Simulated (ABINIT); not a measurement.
# Ag (Silver): phonons and their coupling to the electrons, part 4 of 5

How strong is the electron-phonon coupling in Ag (Silver)?

ABINIT 10.8.3; DFT PBEsol, scalar-relativistic, plane waves, PseudoDojo norm-conserving pseudopotentials.

So far. Step 7 (Interpolated phonon bands): All branches are real along the path. Step 8 (Density of states): At 300 K the heat capacity has reached 97 % of the Dulong-Petit value. The relaxed cell has a = 4.055 Å (conventional setting).

## (10) Coupling on the Fermi surface

The double-delta sum over the Fermi surface is done by tetrahedra, which need no width.

File eph.abi:

```
# electron-phonon driver
optdriver 7
eph_task 1
getwfk_filepath "nscfo_WFK"
getddb_filepath "all_DDB"
getdvdb_filepath "all_DVDB"
ddb_ngqpt 4 4 4
eph_intmeth 2
eph_fsewin 0.15
symdynmat 0
dipdip 0
dipquad 0
quadquad 0
ph_ngqpt 12 12 12
ph_nqshift 1
ph_qshift 0.0 0.0 0.0
ph_intmeth 1
ph_smear 3.0 meV
ph_ndivsm 8
ph_nqpath 3
ph_qpath 
    0.0 0.0 0.0
    0.5 0.0 0.5
    0.625 0.25 0.625
prtphdos 0

# basis, mesh and filling
ecut 37.0
ngkpt 24 24 24
nshiftk 1
shiftk 0.0 0.0 0.0
istwfk *1
occopt 7
tsmear 0.01
nband 16
nstep 100
diemac 1000000.0
prtebands 0
prtgsr 0

# cell and atoms
acell 5.418814084 5.418814084 5.418814084
rprim 
    0.0 0.7071067812 0.7071067812
    0.7071067812 0.0 0.7071067812
    0.7071067812 0.7071067812 0.0
ntypat 1
znucl 47
natom 1
typat 1
xred 
    0.0 0.0 0.0
pp_dirpath "./pseudo"
pseudos "Ag.upf"
```

Run with:

```console
$ mrgdv merge all_DVDB dfpt_gammao_POT1 dfpt_qo_DS1_POT1 dfpt_qo_DS1_POT2 dfpt_qo_DS2_POT1 dfpt_qo_DS2_POT2 dfpt_qo_DS3_POT1 dfpt_qo_DS4_POT1 dfpt_qo_DS4_POT2 dfpt_qo_DS4_POT3 dfpt_qo_DS5_POT1 dfpt_qo_DS5_POT3 dfpt_qo_DS6_POT1 dfpt_qo_DS7_POT1 dfpt_qo_DS7_POT2
$ OMP_NUM_THREADS=1 mpirun -n 8 abinit eph.abi > eph.log
```

eph.abo, the main output file:

```text
[banners, grids, parts of the stress and lines that vanish by symmetry left out]
- input  file    -> eph.abi
- output file    -> eph.abo
- root for input  files -> ephi
- root for output files -> epho

 Symmetries : space group Fm -3 m (#225); Bravais cF (face-center cubic)
================================================================================
 Values of the parameters that define the memory need of the present run
     intxc =       0    ionmov =       0      iscf =       7    lmnmax =       6
     lnmax =       6     mgfft =      30  mpssoang =       3    mqgrid =    3001
     natom =       1  nloc_mem =       1    nspden =       1   nspinor =       1
    nsppol =       1      nsym =      48    n1xccc =    2501    ntypat =       1
    occopt =       7   xclevel =       2
-    mband =          16        mffmem =           1         mkmem =          52
       mpw =        1243          nfft =       27000          nkpt =         413
================================================================================
================================================================================

--------------------------------------------------------------------------------
------------- Echo of variables that govern the present computation ------------
--------------------------------------------------------------------------------
-
- outvars: echo of selected default values
-   iomode0 =  0 , fftalg0 =312 , wfoptalg0 =  0
-
- outvars: echo of global parameters not present in the input file
-  max_nthreads =    1
-
 -outvars: echo values of preprocessed input variables --------
            acell      5.4188140840E+00  5.4188140840E+00  5.4188140840E+00 Bohr
              amu      1.07868200E+02
        ddb_ngqpt        4    4    4
           dipdip           0
          dipquad           0
             ecut      3.70000000E+01 Hartree
       eph_fsewin      1.50000000E-01 Hartree
-          fftalg         312
           istwfk        1    0    0    0    0    0    0    0    0    0
                         0    0    1    0    0    0    0    0    0    0
                         0    0    0    0    0    0    0    0    0    0
                         0    0    0    0    0    0    0    0    0    0
                         0    0    0    0    0    0    0    0    0    0
                       outvar_i_n : Printing only first  50 k-points.
              ixc     -116133
              kpt      0.00000000E+00  0.00000000E+00  0.00000000E+00
                       4.16666667E-02  0.00000000E+00  0.00000000E+00
                       8.33333333E-02  0.00000000E+00  0.00000000E+00
                       1.25000000E-01  0.00000000E+00  0.00000000E+00
                       [...]
                       outvar_i_n : Printing only first  50 k-points.
         kptrlatt       24    0    0      0   24    0      0    0   24
          kptrlen      1.30051538E+02
P           mkmem          52
            natom           1
            nband          16
            ngfft          30      30      30
             nkpt         413
            nstep         100
             nsym          48
           ntypat           1
              occ      2.000000  2.000000  2.000000  2.000000  2.000000  2.000000
                       2.000000  2.000000  2.000000  1.000000  0.000000  0.000000
                       0.000000  0.000000  0.000000  0.000000
                       2.000000  2.000000  2.000000  2.000000  2.000000  2.000000
                       [...]
                       prtocc : prtvol=0, do not print more k-points.
           occopt           7
        optdriver           7
       ph_intmeth        1
        ph_ndivsm           8
         ph_ngqpt       12   12   12
        ph_nqpath           3
         ph_smear      1.10247967E-04 Hartree
        prtebands           0
           prtgsr           0
         prtphdos           0
         quadquad           0
            rprim      0.0000000000E+00  7.0710678120E-01  7.0710678120E-01
                       7.0710678120E-01  0.0000000000E+00  7.0710678120E-01
                       7.0710678120E-01  7.0710678120E-01  0.0000000000E+00
          spgroup         225
        symdynmat        0
           symrel      1  0  0   0  1  0   0  0  1      -1  0  0   0 -1  0   0  0 -1
                       0 -1  1   0 -1  0   1 -1  0       0  1 -1   0  1  0  -1  1  0
                      -1  0  0  -1  0  1  -1  1  0       1  0  0   1  0 -1   1 -1  0
                       0  1 -1   1  0 -1   0  0 -1       0 -1  1  -1  0  1   0  0  1
                       [...]
            typat      1
              wtk        0.00007    0.00058    0.00058    0.00058    0.00058    0.00058
                         0.00058    0.00058    0.00058    0.00058    0.00058    0.00058
                         0.00029    0.00043    0.00174    0.00174    0.00174    0.00174
                         0.00174    0.00174    0.00174    0.00174    0.00174    0.00174
                       [...]
                       outvars : Printing only first  50 k-points.
            znucl       47.00000

================================================================================

 chkinp: Checking input parameters for consistency.

================================================================================
== DATASET  1 ==================================================================
-   mpi_nproc: 8, omp_nthreads: 1 (-1 if OMP is not activated)

--- !DatasetInfo
iteration_state: {dtset: 1, }
dimensions: {natom: 1, nkpt: 413, mband: 16, nsppol: 1, nspinor: 1, nspden: 1, mpw: 1243, }
cutoff_energies: {ecut:  37.0, pawecutdg:  -1.0, }
electrons: {nelect:   1.90000000E+01, charge:   0.00000000E+00, occopt:   7.00000000E+00, tsmear:   1.00000000E-02, }
meta: {optdriver: 7, eph_task: 1, }
...

 mkfilename: getwfk from: nscfo_WFK

 mkfilename: getddb from: all_DDB

 mkfilename: getdvdb from: all_DVDB

- Reading GS states from WFK file: nscfo_WFK
- Reading DDB from file: all_DDB
- Reading DVDB from file: all_DVDB

  ==== Info on the Cryst% object ====
 Real(R)+Recip(G) space primitive vectors, cartesian coordinates (Bohr,Bohr^-1):
 R(1)=  0.0000000  3.8316802  3.8316802  G(1)= -0.1304911  0.1304911  0.1304911
 R(2)=  3.8316802  0.0000000  3.8316802  G(2)=  0.1304911 -0.1304911  0.1304911
 R(3)=  3.8316802  3.8316802  0.0000000  G(3)=  0.1304911  0.1304911 -0.1304911
 Unit cell volume ucvol=  1.1251172E+02 bohr^3
 Angles (23,13,12)=  6.00000000E+01  6.00000000E+01  6.00000000E+01 degrees
 Time-reversal symmetry is present
 Reduced atomic positions [iatom, xred, symbol]:
    1)    0.0000000  0.0000000  0.0000000  Ag

 DDB file with 8 blocks has been read.
- Cannot find dielectric tensor and Born effective charges in DDB file: all_DDB
 Values initialized with zeros.
- Cannot find quadrupole tensor in DDB file: all_DDB
 Values initialized with zeros.
       Homogeneous q point set in the B.Z.
 Grid q points  :       64
  1)   0.00000000E+00  0.00000000E+00  0.00000000E+00
  2)   2.50000000E-01  0.00000000E+00  0.00000000E+00
  3)   5.00000000E-01  0.00000000E+00  0.00000000E+00
  4)  -2.50000000E-01  0.00000000E+00  0.00000000E+00
  5)   0.00000000E+00  2.50000000E-01  0.00000000E+00
  6)   2.50000000E-01  2.50000000E-01  0.00000000E+00
  7)   5.00000000E-01  2.50000000E-01  0.00000000E+00
  8)  -2.50000000E-01  2.50000000E-01  0.00000000E+00
  9)   0.00000000E+00  5.00000000E-01  0.00000000E+00
 10)   2.50000000E-01  5.00000000E-01  0.00000000E+00
 11)   5.00000000E-01  5.00000000E-01  0.00000000E+00
 12)  -2.50000000E-01  5.00000000E-01  0.00000000E+00
 13)   0.00000000E+00 -2.50000000E-01  0.00000000E+00
 14)   2.50000000E-01 -2.50000000E-01  0.00000000E+00
[...]
58)   2.50000000E-01  5.00000000E-01 -2.50000000E-01
 59)   5.00000000E-01  5.00000000E-01 -2.50000000E-01
 60)  -2.50000000E-01  5.00000000E-01 -2.50000000E-01
 61)   0.00000000E+00 -2.50000000E-01 -2.50000000E-01
 62)   2.50000000E-01 -2.50000000E-01 -2.50000000E-01
 63)   5.00000000E-01 -2.50000000E-01 -2.50000000E-01
 64)  -2.50000000E-01 -2.50000000E-01 -2.50000000E-01

 The interatomic forces have been obtained

--- Pseudopotential description ------------------------------------------------
- pspini: atom type   1  psp file is ./pseudo/Ag.upf

   5.25270417E+02                                ecore*ucvol(ha*bohr**3)
--------------------------------------------------------------------------------

 Linear tetrahedron method.
 Mesh step:  10.0 (meV) with npts: 13495
 From emin: -89.0 to emax:  46.0 (eV)
 Number of k-points in the IBZ: 413
 Fermi level:   1.11039353E+01 (eV)
 Total electron DOS at Fermi level in states/eV:   2.64833133E-01
 Total number of electrons at eF:   19.0

- Writing electron DOS to file: epho_EDOS

 ==== Fermi surface info ====
 FS integration done with tetrahedron method
 Total number of k-points in the full mesh: 13824
 For spin: 1
    Number of BZ k-points close to the Fermi surface: 13824 [100.0 %]
    Maximum number of bands crossing the Fermi level: 5
    min band: 7
    Max band: 11

 q-point =    0.000000E+00    0.000000E+00    0.000000E+00
 Mode number    Frequency (Ha)  Linewidth (Ha)  Lambda(q,n)
    1        0.000000E+00    0.000000E+00    0.000000E+00
    2        0.000000E+00    0.000000E+00    0.000000E+00
    3        0.000000E+00    0.000000E+00    0.000000E+00

 q-point =    2.500000E-01    0.000000E+00    0.000000E+00
 Mode number    Frequency (Ha)  Linewidth (Ha)  Lambda(q,n)
    1        2.454799E-04    8.573365E-08    6.284149E-02
    2        2.454799E-04    8.573311E-08    6.284109E-02
    3        5.862355E-04    2.579135E-07    3.314797E-02

 q-point =    5.000000E-01    0.000000E+00    0.000000E+00
 Mode number    Frequency (Ha)  Linewidth (Ha)  Lambda(q,n)
    1        3.589681E-04    7.192196E-08    2.465340E-02
    2        3.589681E-04    7.192164E-08    2.465329E-02
    3        8.159474E-04    4.233361E-07    2.808589E-02

 q-point =    2.500000E-01    2.500000E-01    0.000000E+00
 Mode number    Frequency (Ha)  Linewidth (Ha)  Lambda(q,n)
    1        3.758577E-04    9.833834E-08    3.074702E-02
    2        3.758577E-04    9.833834E-08    3.074702E-02
    3        5.937760E-04    1.460157E-06    1.829285E-01

 q-point =    5.000000E-01    2.500000E-01    0.000000E+00
 Mode number    Frequency (Ha)  Linewidth (Ha)  Lambda(q,n)
    1        4.467980E-04    2.540761E-07    5.621710E-02
[...]
q-point =   -2.500000E-01    2.500000E-01    0.000000E+00
 Mode number    Frequency (Ha)  Linewidth (Ha)  Lambda(q,n)
[...]
3        6.986740E-04    4.267307E-07    3.861285E-02

 q-point =    5.000000E-01    5.000000E-01    0.000000E+00
 Mode number    Frequency (Ha)  Linewidth (Ha)  Lambda(q,n)
    1        5.339239E-04    4.195990E-08    6.501339E-03
    2        5.339239E-04    4.195990E-08    6.501340E-03
    3        8.007642E-04    3.512510E-07    2.419555E-02

 q-point =   -2.500000E-01    5.000000E-01    2.500000E-01
 Mode number    Frequency (Ha)  Linewidth (Ha)  Lambda(q,n)
    1        5.156411E-04    5.244360E-07    8.712135E-02
    2        6.667701E-04    3.935065E-07    3.909550E-02
    3        6.667701E-04    3.935048E-07    3.909533E-02

 lambda=   0.1272

== END DATASET(S) ==============================================================
================================================================================

 -outvars: echo values of variables after computation
            acell      5.4188140840E+00  5.4188140840E+00  5.4188140840E+00 Bohr
           etotal      0.0000000000E+00
            fcart      0.0000000000E+00  0.0000000000E+00  0.0000000000E+00
           strten      0.0000000000E+00  0.0000000000E+00  0.0000000000E+00
================================================================================
```

Run time: 39 s. Hardware: 8 MPI ranks of AMD EPYC 7B13 (Zen 3), shared host; 5.1 min of CPU time.

This step gave:

* electron-phonon coupling constant: 0.1272
* density of states at the Fermi level: 0.2648 states/eV/cell
* logarithmic mean frequency weighted by the coupling: 156 K

Couplings of single modes at the solved wavevectors; frequencies and widths converted from Hartree. Mode couplings:

| q (fractions) | mode | frequency (cm⁻¹) | lambda | linewidth (GHz) |
| --- | --- | --- | --- | --- |
| 0.25 0 0 | 1 | 53.9 | 0.0628 | 0.56 |
| 0.25 0 0 | 2 | 53.9 | 0.0628 | 0.56 |
| 0.25 0 0 | 3 | 128.7 | 0.0331 | 1.7 |
| 0.5 0 0 | 1 | 78.8 | 0.0247 | 0.47 |
| 0.5 0 0 | 2 | 78.8 | 0.0247 | 0.47 |
| 0.5 0 0 | 3 | 179.1 | 0.0281 | 2.79 |
| 0.25 0.25 0 | 1 | 82.5 | 0.0307 | 0.65 |
| 0.25 0.25 0 | 2 | 82.5 | 0.0307 | 0.65 |
| 0.25 0.25 0 | 3 | 130.3 | 0.1829 | 9.61 |
| 0.5 0.25 0 | 1 | 98.1 | 0.0562 | 1.67 |
| 0.5 0.25 0 | 2 | 115.4 | 0.0507 | 2.09 |
| 0.5 0.25 0 | 3 | 163.9 | 0.0229 | 1.9 |
| -0.25 0.25 0 | 1 | 77.3 | 1.00e-4 | 0 |
| -0.25 0.25 0 | 2 | 117.7 | 0.0343 | 1.47 |
| -0.25 0.25 0 | 3 | 153.3 | 0.0386 | 2.81 |
| 0.5 0.5 0 | 1 | 117.2 | 0.0065 | 0.28 |
| 0.5 0.5 0 | 2 | 117.2 | 0.0065 | 0.28 |
| 0.5 0.5 0 | 3 | 175.7 | 0.0242 | 2.31 |
| -0.25 0.5 0.25 | 1 | 113.2 | 0.0871 | 3.45 |
| -0.25 0.5 0.25 | 2 | 146.3 | 0.0391 | 2.59 |
| -0.25 0.5 0.25 | 3 | 146.3 | 0.0391 | 2.59 |

ω_log is not in the output file: it is worked out here from the mode couplings with the weights of the stars. The run also writes an interpolated α²F; it is smeared by 3 meV, which distorts soft spectra, and is not used here.

λ sums to 0.13 on the q mesh, where the acoustic modes at Γ count as zero; the strongest single coupling, 0.18, is that of mode 3 at q = (0.25 0.25 0) (the Gaussian sums give totals of 0.082 and 0.12), a spike that the Gaussian sums don't show.

[end of part 4 of 5]

[Host names and launcher messages were left out of these logs when they were recorded.]

[Logs are printed without paths, hosts, clocks, repeated set-up lines and the standing remarks that a program may print on its own settings, such as how far it seeks lower states.]

[Hosts, paths, dates, database ids (printed as entryN), source tags and the programs' standing remarks are cut or masked in the printed files.]
